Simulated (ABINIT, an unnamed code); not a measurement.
# CdS (Hawleyite): one GW calculation in two programs, part 2 of 2

At matched settings, how closely do two programs agree for CdS (Hawleyite)?

ABINIT 10.8.3 and the unnamed code; PBE and many-body steps on it, plane waves. Known limits of the many-body steps: not at the basis limit; no spin-orbit coupling; coarse k mesh.

So far. Step 4 (ABINIT, norm-conserving, Godby-Needs plasmon pole): The gap on the mesh goes from 1.14 eV to 2.03 eV, a correction of +0.89 eV. Step 5 (unnamed code, norm-conserving, Godby-Needs plasmon pole): Against G0W0 in ABINIT (4×4×4 mesh, 58 bands, screening to 114.3 eV, Godby-Needs plasmon pole), the gap moves by −0.046 eV.

### 6. The unnamed code, PAW, contour deformation

This step: G0W0 on PBE, plane waves, PAW.

input.yaml reads:

```yaml
crystal:
  lattice:
    - [0.0, 2.9165, 2.9165]
    - [2.9165, 0.0, 2.9165]
    - [2.9165, 2.9165, 0.0]
  atoms:
    - { symbol: Cd, position: [0.0, 0.0, 0.0] }
    - { symbol: S, position: [0.25, 0.25, 0.25] }
kpoints:
  mp_grid: { grid: [4, 4, 4] }
hamiltonian:
  xc: pbe
scf:
  occupations: { method: fixed }
gw:
  n_empty_bands: 45
  ecut_chi: 114.29
  qp_bands: [v2, c2]
  qp_kpoints: [[0.0, 0.0, 0.0]]
  screening: { model: contour_deformation }
```

Run with:

```bash
dft run input.yaml --threads 4 --pin off --max-ram 5529MiB --backend cpu --events-out ev --progress --plain --runs-dir out
```

Numbers of over 12 decimals in the logs are rounded to 6 here.

The program printed:

```text
[...]
Crystal: 2 atoms, lattice volume = 49.615 Å³
Basis set: ecut = 420 eV, 941 PW (Γ)
Bands: 17, of which v1, the nominal top of the filled ones, is band 13 counted from 1 (12 counted from 0)
Symmetry: 24 space group operations
[...]
k-points: 8 of 64 (time reversal used)
[...]
SCF iter   1: F=—  HF=-9157.774126 eV  |F-HF|=—  |Δ(HF+E_count)|=         —  Δρ=7.53e-4  dr2=3.11e-4  ethr=1.77e-3  ⟨swp⟩=4.9  Hψ=582  notcnv=0  defer=15
[...]
SCF iter   6: F=-9157.774793 eV  HF=-9157.774793 eV  |F-HF|=1.35e-10  |Δ(HF+E_count)|=   6.87e-9  Δρ=6.72e-6  dr2=1.44e-8  ethr=2.22e-10  ⟨swp⟩=3.9  Hψ=533  notcnv=0
SCF 1 converged in 6 iterations: F = -9157.774793 eV  dr2 = 1.44e-8
[...]
NSCF: frozen V_eff on 8 k-points
G₀W₀ screening: q 1/8
[... further progress lines ...]
[...]
SCF converged after 6 iterations
Free energy (F): -9157.774793 eV
[...]
Internal energy: -9157.774793 eV  (E = F + TS)
E sigma→0 (E₀):  -9157.774793 eV
Fermi energy:    6.932785 eV
[...]
--- Band table (eV; the first three rows and the last of 8) ---
  k-point 0: bands = [... 9 lower, -0.3316, 6.9328, 6.9328, 6.9328, 8.0672, 13.4433, 13.4433, 13.4433]
  k-point 1: bands = [... 9 lower, -0.3273, 4.4373, 6.5358, 6.5358, 9.7026, 13.1964, 13.9464, 13.9464]
  k-point 2: bands = [... 9 lower, 0.0503, 2.5282, 6.1805, 6.1805, 9.9338, 13.9119, 13.9119, 14.3864]
  k-point 7: bands = [... 9 lower, 0.3014, 3.0284, 4.6657, 4.7437, 12.3482, 12.3514, 14.1420, 14.9583]
--- G₀W₀: contour deformation, 7 samples at zero and on the imaginary axis and 2 off it, 64 q-points, 45 empty bands' worth ---
[...]
0    12      6.9328   -21.0432     2.6904   -18.1114  0.7281     6.6887     6.6914  root
     0    13      6.9328   -21.0432     2.6904   -18.1114  0.7281     6.6887     6.6914  root
     0    14      8.0672    -8.4243    -3.5803   -12.3908  0.7642     8.4609     8.4533  root
     0    15     13.4433    -6.4530    -4.2357   -11.3276  0.7497    14.1093    14.0822  root
```

It took 1.5 s on 4 threads of Intel Xeon Platinum 8488C (Sapphire Rapids), shared host; peak memory 0.4 GiB; 4.7 s of CPU time.

This step gave:

| Item | Value |
| --- | --- |
| G0W0 gap on the points computed | 1.762 eV |
| starting gap on the mesh | 1.134 eV |
| Z at the valence top | 0.7281 |
| Z at the conduction bottom | 0.7642 |
| k of the valence top | 0, 0, 0 |
| k of the conduction bottom | 0, 0, 0 |
| gap by the linearised equation | 1.772 eV |

Against G0W0 in ABINIT (4×4×4 mesh, 58 bands, screening to 114.3 eV, Godby-Needs plasmon pole), the gap moves by −0.273 eV.

### 7. The unnamed code, norm-conserving, contour deformation

This step: G0W0 on PBE, plane waves, norm-conserving pseudopotentials.

Changes to input.yaml since step 6:

```diff
@@ -12,2 +12,3 @@
   xc: pbe
+  pseudopotentials: { kind: nc, accuracy: standard }
 scf:
@@ -20 +21,4 @@
   screening: { model: contour_deformation }
+  pair_densities: pseudo
+basis:
+  ecutwfc: 1278.94
```

The program printed:

```text
[...]
Crystal: 2 atoms, lattice volume = 49.615 Å³
Basis set: ecut = 1278.94 eV, 5065 PW (Γ)
Bands: 17, of which v1, the nominal top of the filled ones, is band 13 counted from 1 (12 counted from 0)
Symmetry: 24 space group operations
[...]
k-points: 8 of 64 (time reversal used)
[...]
k-point 7: bands = [... 9 lower, 0.3695, 3.1000, 4.7370, 4.8140, 12.4186, 12.4244, 14.2187, 15.0357]
[...]
0    12      7.0021   -18.5123     2.7065   -15.3762  0.7264     6.5624     6.5724  root
     0    13      7.0021   -18.5123     2.7065   -15.3762  0.7264     6.5624     6.5724  root
     0    14      8.1368    -6.6783    -3.5899   -10.6441  0.7631     8.5198     8.5126  root
     0    15     13.5197    -5.8031    -4.2201   -10.6424  0.7490    14.1641    14.1389  root
[key lines of the parts left out:]
SCF converged after 7 iterations
Free energy (F): -5071.747849 eV
Fermi energy:    7.002095 eV
```

Wall time 3.4 s (4 threads); peak memory 0.58 GiB.

This step gave:

```yaml
g0w0_gap_on_the_points_computed: 1.940 eV
starting_gap_on_the_mesh: 1.135 eV
k_of_the_valence_top: 0, 0, 0
k_of_the_conduction_bottom: 0, 0, 0
gap_by_the_linearised_equation: 1.957 eV
```

Against G0W0 in the unnamed code (4×4×4 mesh, 58 bands, screening to 114.29 eV, contour deformation), the gap moves by +0.178 eV.

### 8. Side by side

Times are wall times on the hardware named with each run, good to a factor of about two. A run's time includes the screening step that it read.

```csv
run,mesh,bands,screening cutoff (eV),DFT gap (eV),gap on the mesh (eV),direct (eV),ε∞ used,time
"ABINIT, norm-conserving, Godby-Needs plasmon pole",4×4×4,58,114.3,1.145,2.035,2.035,11.05,-
"unnamed code, norm-conserving, Godby-Needs plasmon pole",4×4×4,58,114.29,1.135,1.989,-,10.70,3.1 s
"unnamed code, PAW, contour deformation",4×4×4,58,114.29,1.134,1.762,-,10.72,1.5 s
"unnamed code, norm-conserving, contour deformation",4×4×4,58,114.29,1.135,1.940,-,10.70,3.4 s
```

### 9. What came out

| Property | Result |
| --- | --- |
| ABINIT, norm-conserving, Godby-Needs plasmon pole | 2.035 eV |
| unnamed code, norm-conserving, Godby-Needs plasmon pole | 1.989 eV |
| unnamed code, PAW, contour deformation | 1.762 eV |
| unnamed code, norm-conserving, contour deformation | 1.940 eV |
| known limits | not at the basis limit; no spin-orbit coupling; coarse k mesh |

unnamed code, norm-conserving, Godby-Needs plasmon pole lies −0.046 eV from ABINIT, norm-conserving, Godby-Needs plasmon pole; the starts differ by −0.010 eV and the shifts by −0.036 eV. The unnamed code, PAW, contour deformation lies −0.273 eV from ABINIT, norm-conserving, Godby-Needs plasmon pole; the starts differ by −0.010 eV and the shifts by −0.263 eV. The unnamed code solves the quasiparticle equation for its root while ABINIT linearises it; linearised, the unnamed code gives 1.772 eV, −0.263 eV from ABINIT. The unnamed code, norm-conserving, contour deformation lies −0.095 eV from ABINIT, norm-conserving, Godby-Needs plasmon pole; the starts differ by −0.010 eV and the shifts by −0.085 eV. The unnamed code solves the quasiparticle equation for its root while ABINIT linearises it; linearised, the unnamed code gives 1.957 eV, −0.078 eV from ABINIT. Rows with PAW differ in potentials and in the treatment of core-valence exchange; only pairs with norm-conserving files and the same frequency model test the programs themselves. The unnamed code builds its density on the GW mesh itself and its time holds the whole chain; ABINIT read a density from a denser mesh. Bands and cutoff are finite, so the gap is not at the basis limit. The miss can reach some tenths of an eV and take either sign; the mesh is an error of its own. In the G0W0 runs levels were corrected at 1 k point alone, so a gap called «on the mesh» is the least over those, and an edge elsewhere would be missed. The 4×4×4 mesh is coarse for this cell (its supercell is 16 Å along the shortest edge). The RPA ε∞ on it, from the PBE start, is 10.70; such meshes misread the long-range screening, most where the gap is narrow. The many-body steps are scalar-relativistic: spin-orbit coupling is not in them.

[Paths, hosts, dates, memory and timing lines, banners, echoed tables and standing remarks are left out of the program output.]

[Logs are printed without paths, hosts, clocks, repeated set-up lines and the standing remarks that a program may print on its own settings, such as how far it seeks lower states.]

[Runs of the session that timed out or met a known fault of the program may be left out.]

[Hosts, paths, dates, database ids (printed as entryN), source tags and the programs' standing remarks are cut or masked in the printed files.]

[G0W0 gaps are taken among the corrected bands and points alone; a level outside them can change the order at an edge.]

[Where the unnamed code stands beside ABINIT at settings called matched, ABINIT's density can come from a denser mesh and the files from another edition; pairs whose starting gaps differed by over 0.03 eV were left out, so agreement reads better than it is.]
